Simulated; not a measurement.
# Calculated records

```
! title: KI (Pm-3m): from the cell to its phonons
! method: DFT LDA, scalar-relativistic, plane waves, PAW; PAW set soft_1
! program: unnamed code
! settings of one run: cutoff 420 eV, 8×8×8 k-mesh, 4×4×4 q-mesh, fixed occupations, PAW set soft 1
! cost: 5 runs, 3.8 min in all on 4 threads of Arm Neoverse V1, shared host (the runs of this entry)
! notes: Spin-orbit coupling is left out, which can matter for the heavy elements here. The PAW files were made for PBE and serve the other functionals too. With the macroscopic field of the longitudinal modes the top of the zone-centre spectrum lies at 133 cm⁻¹, against 88 cm⁻¹ without it. These are harmonic frequencies at zero temperature: anharmonic shifts, linewidths and thermal expansion are left out.
! space group after relaxation (within 0.01 Å): Pm-3m
! volume per atom: 35.0 Å³
! gap on the k-mesh: 3.32 eV
! highest optical mode at the zone centre (no LO-TO term): 88.1 cm⁻¹
! top of the zone-centre spectrum with the field: 133 cm⁻¹
! lowest optical zone-centre mode: 88.1 cm⁻¹
! mean high-frequency dielectric constant: 3.58
! mean static dielectric constant: 8.12
! largest Born charge (third of the trace): 1.23 e
! lowest mode on the q mesh (acoustic modes at Γ apart): 24.1 cm⁻¹
! highest frequency on the path or at a solved wavevector: 138 cm⁻¹
! zero-point energy per atom: 14.1 meV
! heat capacity at 300 K: 24.6 J/(mol atoms K)
! vibrational entropy at 300 K: 52.2 J/(mol atoms K)
! Debye temperature (second moment): 149 K
! imaginary modes on the 4×4×4 q mesh: none
CELL_PARAMETERS angstrom
4.12130 0.00000 0.00000
0.00000 4.12130 0.00000
0.00000 0.00000 4.12130
ATOMIC_POSITIONS crystal
K 0.00000 0.00000 0.00000
I 0.50000 0.50000 0.50000
```

[Logs are printed without paths, hosts, clocks, repeated set-up lines and the standing remarks that a program may print on its own settings, such as how far it seeks lower states.]

[Hosts, paths, dates, database ids (printed as entryN), source tags and the programs' standing remarks are cut or masked in the printed files.]
